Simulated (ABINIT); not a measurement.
# CaSe (Fm-3m): a self-consistent loop beyond G0W0, cycle by cycle, part 4 of 4

How far does self-consistency move the gap of CaSe (Fm-3m)?

ABINIT 10.8.3; LDA and many-body steps on it, plane waves. Known limits of the many-body steps: not at the basis limit; no spin-orbit coupling; coarse k mesh.

So far. Step 20 (QSGW, cycle 6): Against the cycle before, the gap moves by −0.037 eV.

The database entry behind the starting cell differs from later determinations by our own check (0.1 to 0.3 % short, probably kX units), so it need not match the best structure at ambient conditions.

## (23) QSGW, cycle 7

This step: QSGW on LDA, plane waves, norm-conserving pseudopotentials.

run.abi

```
acell 3*1.0 Angstrom
rprim 
  -0.000000000000 2.956000000000 2.956000000000
  2.956000000000 -0.000000000000 2.956000000000
  2.956000000000 2.956000000000 -0.000000000000
ntypat 2
znucl 20 34
natom 2
typat 1 2
xred 
  0.000000000000 0.000000000000 0.000000000000
  0.500000000000 0.500000000000 0.500000000000
pp_dirpath "pseudos"
pseudos "Ca.upf, Se.upf"
ecut 48
ngkpt 4 4 4
nshiftk 1
shiftk 0 0 0
kptopt 1
chksymbreak 0
istwfk *1
occopt 1
irdwfk 1
optdriver 4
nband 56
gwcalctyp 28
ecutsigx 48
symsigma 0
nkptgw 8
kptgw 
  0.0000000000 0.0000000000 0.0000000000
  0.2500000000 0.0000000000 0.0000000000
  0.5000000000 0.0000000000 0.0000000000
  0.2500000000 0.2500000000 0.0000000000
  0.5000000000 0.2500000000 0.0000000000
  -0.2500000000 0.2500000000 0.0000000000
  0.5000000000 0.5000000000 0.0000000000
  -0.2500000000 0.5000000000 0.2500000000
bdgw 
  15 23
  15 23
  15 23
  15 23
  15 23
  15 23
  15 23
  15 23
ecuteps 4
irdscr 1
ppmodel 1
irdqps 1
rhoqpmix 0.3
indata_prefix "in"
outdata_prefix "out"
tmpdata_prefix "tmp"
```

On the command line:

```console
$ OMP_NUM_THREADS=1 mpirun -n 4 abinit run.abi > log
```

Numbers of over 12 decimals in the logs are rounded to 6 here.

The program printed:

```text
.Version 10.8.3 of ABINIT. v10.8.2 released Aug 2026.

 Symmetries : space group Fm -3 m (#225); Bravais cF (face-center cubic)
[... echo of the input left out ...]
== DATASET  1 ==================================================================
-   mpi_nproc: 4, omp_nthreads: 1 (-1 if OMP is not activated)

--- !DatasetInfo
iteration_state: {dtset: 1, }
dimensions: {natom: 2, nkpt: 8, mband: 56, nsppol: 1, nspinor: 1, nspden: 1, mpw: 5577, }
cutoff_energies: {ecut:  48.0, pawecutdg:  -1.0, }
[...]
.  kptgw no:  3; Maximum DeltaE = (   0.009   0.000) for band index:  7
[...]
.  kptgw no:  7; Maximum DeltaE = (   0.009   0.000) for band index:  8
.  kptgw no:  8; Maximum DeltaE = (   0.010   0.000) for band index:  8

== END DATASET(S) ==============================================================
================================================================================

 -outvars: echo values of variables after computation  --------
           etotal      0.0000000000E+00
            nband          56
             nkpt           8
          spgroup         225
 [... the other variables as echoed above ...]

 Calculation completed.
```

It took 67 s on 4 MPI ranks of Arm Neoverse V2, shared host; peak memory 1.5 GiB; 4.5 min of CPU time.

This step gave:

| Item | Value |
| --- | --- |
| quasiparticle gap on the mesh | 3.662 eV |
| gap of the density functional on the mesh | 1.874 eV |
| k of the valence top | 0, 0, 0 |
| k of the conduction bottom | 0.5, 0.5, 0 |
| least direct quasiparticle gap on the computed points | 4.616 eV |

Against the cycle before, the gap moves by −0.020 eV.

## (24) Screening, 4×4×4 mesh, 56 bands, screening to 108.8 eV

This step: RPA screening on LDA, plane waves, norm-conserving pseudopotentials.

run.abi

```
acell 3*1.0 Angstrom
rprim 
  -0.000000000000 2.956000000000 2.956000000000
  2.956000000000 -0.000000000000 2.956000000000
  2.956000000000 2.956000000000 -0.000000000000
ntypat 2
znucl 20 34
natom 2
typat 1 2
xred 
  0.000000000000 0.000000000000 0.000000000000
  0.500000000000 0.500000000000 0.500000000000
pp_dirpath "pseudos"
pseudos "Ca.upf, Se.upf"
ecut 48
ngkpt 4 4 4
nshiftk 1
shiftk 0 0 0
kptopt 1
chksymbreak 0
istwfk *1
occopt 1
irdwfk 1
optdriver 3
nband 56
ecuteps 4
inclvkb 2
awtr 1
symchi 1
gwcalctyp 28
mbpt_sciss 2.064 eV
nqptdm 1
qptdm 
  0 0 0
indata_prefix "in"
outdata_prefix "out"
tmpdata_prefix "tmp"
```

The program printed:

```text
.Version 10.8.3 of ABINIT. v10.8.2 released Aug 2026.

 Symmetries : space group Fm -3 m (#225); Bravais cF (face-center cubic)
[... echo of the input left out ...]
== DATASET  1 ==================================================================
-   mpi_nproc: 4, omp_nthreads: 1 (-1 if OMP is not activated)

--- !DatasetInfo
iteration_state: {dtset: 1, }
dimensions: {natom: 2, nkpt: 8, mband: 56, nsppol: 1, nspinor: 1, nspden: 1, mpw: 5577, }
cutoff_energies: {ecut:  48.0, pawecutdg:  -1.0, }
[...]
[... chi0 elements left out ...]
 For q-point:  0.000010 0.000020 0.000030
  dielectric constant =   4.8059
  dielectric constant without local fields =   5.4461

  Average fulfillment of the sum rule on Im[epsilon] for q-point    1 :     33.36  [%]
[... wings left out ...]
== END DATASET(S) ==============================================================
================================================================================

 -outvars: echo values of variables after computation  --------
           etotal      0.0000000000E+00
            nband          56
             nkpt           8
          spgroup         225
 [... the other variables as echoed above ...]

 Calculation completed.
```

The job ended after 4.8 s (4 MPI ranks; peak memory 0.68 GiB).

Numbers from this step:

```
ε∞ with local fields, on this mesh, along the program's q direction : 4.806
the same without local fields                                       : 5.446
plasma frequency                                                    : 30.12 eV
plane waves in the screening matrix                                 : 137
```

This screening uses the functional's bands under a rigid shift, the mean opening of the cycle before.

## (25) Screening, 4×4×4 mesh, 56 bands, screening to 108.8 eV

This step: RPA screening on LDA from quasiparticle energies and orbitals, plane waves, norm-conserving pseudopotentials.

run.abi: that of step 24 with these lines changed.

```diff
@@ -29,7 +29,13 @@
 symchi 1
+irdqps 1
 gwcalctyp 28
-mbpt_sciss 2.064 eV
-nqptdm 1
+nqptdm 7
 qptdm 
-  0 0 0
+  0.2500000000 0.0000000000 0.0000000000
+  0.5000000000 0.0000000000 0.0000000000
+  0.2500000000 0.2500000000 0.0000000000
+  0.5000000000 0.2500000000 0.0000000000
+  -0.2500000000 0.2500000000 0.0000000000
+  0.5000000000 0.5000000000 0.0000000000
+  -0.2500000000 0.5000000000 0.2500000000
 indata_prefix "in"
```

mrgscr.stdin

```
2
merged
q0_SCR
out_SCR
1
```

On the command line:

```console
$ OMP_NUM_THREADS=1 mpirun -n 4 abinit run.abi > log; mrgscr < mrgscr.stdin
```

The program printed:

```text
.Version 10.8.3 of ABINIT. v10.8.2 released Aug 2026.

 Symmetries : space group Fm -3 m (#225); Bravais cF (face-center cubic)
[... echo of the input left out ...]
== DATASET  1 ==================================================================
-   mpi_nproc: 4, omp_nthreads: 1 (-1 if OMP is not activated)

--- !DatasetInfo
iteration_state: {dtset: 1, }
dimensions: {natom: 2, nkpt: 8, mband: 56, nsppol: 1, nspinor: 1, nspden: 1, mpw: 5577, }
cutoff_energies: {ecut:  48.0, pawecutdg:  -1.0, }
[...]
q-point number  1        q = ( 0.250000, 0.000000, 0.000000) [r.l.u.]
--------------------------------------------------------------------------------
[... chi0 elements left out ...]
  Average fulfillment of the sum rule on Im[epsilon] for q-point    2 :     43.34  [%]

--------------------------------------------------------------------------------
  q-point number  2        q = ( 0.500000, 0.000000, 0.000000) [r.l.u.]
--------------------------------------------------------------------------------
[... chi0 elements left out ...]
  Average fulfillment of the sum rule on Im[epsilon] for q-point    3 :     38.39  [%]

 [... 5 further q-points ...]
```

Elapsed: 11 s, on 4 MPI ranks; peak memory 0.85 GiB.

Numbers from this step:

```yaml
plasma_frequency: 30.12 eV
plane_waves_in_the_screening_matrix: 137
```

This screening reads the quasiparticle levels of the cycle before.

## (26) QSGW, cycle 8

This step: QSGW on LDA, plane waves, norm-conserving pseudopotentials.

run.abi: that of step 25 with these lines changed.

```diff
@@ -23,12 +23,10 @@
 irdwfk 1
-optdriver 3
+optdriver 4
 nband 56
-ecuteps 4
-inclvkb 2
-awtr 1
-symchi 1
-irdqps 1
 gwcalctyp 28
-nqptdm 7
-qptdm 
+ecutsigx 48
+symsigma 0
+nkptgw 8
+kptgw 
+  0.0000000000 0.0000000000 0.0000000000
   0.2500000000 0.0000000000 0.0000000000
@@ -40,2 +38,16 @@
   -0.2500000000 0.5000000000 0.2500000000
+bdgw 
+  15 23
+  15 23
+  15 23
+  15 23
+  15 23
+  15 23
+  15 23
+  15 23
+ecuteps 4
+irdscr 1
+ppmodel 1
+irdqps 1
+rhoqpmix 0.3
 indata_prefix "in"
```

On the command line:

```console
$ OMP_NUM_THREADS=1 mpirun -n 4 abinit run.abi > log
```

The program printed:

```text
.Version 10.8.3 of ABINIT. v10.8.2 released Aug 2026.

 Symmetries : space group Fm -3 m (#225); Bravais cF (face-center cubic)
[... echo of the input left out ...]
== DATASET  1 ==================================================================
-   mpi_nproc: 4, omp_nthreads: 1 (-1 if OMP is not activated)

--- !DatasetInfo
iteration_state: {dtset: 1, }
dimensions: {natom: 2, nkpt: 8, mband: 56, nsppol: 1, nspinor: 1, nspden: 1, mpw: 5577, }
cutoff_energies: {ecut:  48.0, pawecutdg:  -1.0, }
[...]
.  kptgw no:  3; Maximum DeltaE = (   0.004  -0.000) for band index:  8
[...]
.  kptgw no:  7; Maximum DeltaE = (  -0.005  -0.000) for band index:  9
.  kptgw no:  8; Maximum DeltaE = (   0.005  -0.000) for band index:  8

== END DATASET(S) ==============================================================
================================================================================

 -outvars: echo values of variables after computation  --------
           etotal      0.0000000000E+00
            nband          56
             nkpt           8
          spgroup         225
 [... the other variables as echoed above ...]

 Calculation completed.
```

Elapsed: 67 s, on 4 MPI ranks; peak memory 1.5 GiB; 4.4 min of CPU time.

Numbers from this step:

* quasiparticle gap on the mesh: 3.652 eV
* gap of the density functional on the mesh: 1.874 eV
* k of the valence top: 0, 0, 0
* k of the conduction bottom: 0.5, 0.5, 0
* least direct quasiparticle gap on the computed points: 4.609 eV

Against the cycle before, the gap moves by −0.010 eV.

## (27) The runs together

Times are wall times on 4 MPI ranks of Arm Neoverse V2, shared host, good to a factor of about two. A run's time includes the screening step that it read.

| run | mesh | bands | screening cutoff (eV) | DFT gap (eV) | gap on the mesh (eV) | direct (eV) | ε∞ used | time |
| --- | --- | --- | --- | --- | --- | --- | --- | --- |
| G0W0 | 4×4×4 | 56 | 108.8 | 1.874 | 3.169 | 4.189 | 6.27 | 19 s |
| QSGW, cycle 1 | 4×4×4 | 56 | 108.8 | 1.874 | 3.455 | 4.424 | 6.27 | 80 s |
| QSGW, cycle 2 | 4×4×4 | 56 | 108.8 | 1.874 | 3.836 | 4.707 | 4.91 | 84 s |
| QSGW, cycle 3 | 4×4×4 | 56 | 108.8 | 1.874 | 3.845 | 4.742 | 4.74 | 83 s |
| QSGW, cycle 4 | 4×4×4 | 56 | 108.8 | 1.874 | 3.779 | 4.701 | 4.73 | 84 s |
| QSGW, cycle 5 | 4×4×4 | 56 | 108.8 | 1.874 | 3.719 | 4.658 | 4.76 | 84 s |
| QSGW, cycle 6 | 4×4×4 | 56 | 108.8 | 1.874 | 3.682 | 4.631 | 4.78 | 83 s |
| QSGW, cycle 7 | 4×4×4 | 56 | 108.8 | 1.874 | 3.662 | 4.616 | 4.80 | 84 s |
| QSGW, cycle 8 | 4×4×4 | 56 | 108.8 | 1.874 | 3.652 | 4.609 | 4.81 | 83 s |

## (28) Outcome

| Property | Result |
| --- | --- |
| G0W0 | 3.169 eV |
| QSGW, cycle 1 | 3.455 eV |
| QSGW, cycle 2 | 3.836 eV |
| QSGW, cycle 3 | 3.845 eV |
| QSGW, cycle 4 | 3.779 eV |
| QSGW, cycle 5 | 3.719 eV |
| QSGW, cycle 6 | 3.682 eV |
| QSGW, cycle 7 | 3.662 eV |
| QSGW, cycle 8 | 3.652 eV |
| known limits | not at the basis limit; no spin-orbit coupling; coarse k mesh |

In words: Only the bands that the input lists are updated; the others, empty or deep, keep the functional's energies or take a rigid shift. QSGW ends at 3.65 eV, +0.48 eV from G0W0, after 8 cycles that took 11 min beside the first screening; the last moved the gap by 0.010 eV. Bands and cutoff are finite, so the gap is not at the basis limit. The miss can reach some tenths of an eV and take either sign; the mesh is an error of its own. The 4×4×4 mesh is coarse for this cell, which bears on the long-range parts of exchange and screening. In the updated screening the q = 0 part is built from Kohn-Sham bands under a rigid shift, the other q from the quasiparticle levels. The many-body steps are scalar-relativistic: spin-orbit coupling is not in them.

[Paths, hosts, dates, memory and timing lines, banners, echoed tables and standing remarks are left out of the program output.]

[Logs are printed without paths, hosts, clocks, repeated set-up lines and the standing remarks that a program may print on its own settings, such as how far it seeks lower states.]

[Runs of the session that timed out or met a known fault of the program may be left out.]

[Hosts, paths, dates, database ids (printed as entryN), source tags and the programs' standing remarks are cut or masked in the printed files.]

[G0W0 gaps are taken among the corrected bands and points alone; a level outside them can change the order at an edge.]

[Where the unnamed code stands beside ABINIT at settings called matched, ABINIT's density can come from a denser mesh and the files from another edition; pairs whose starting gaps differed by over 0.03 eV were left out, so agreement reads better than it is.]
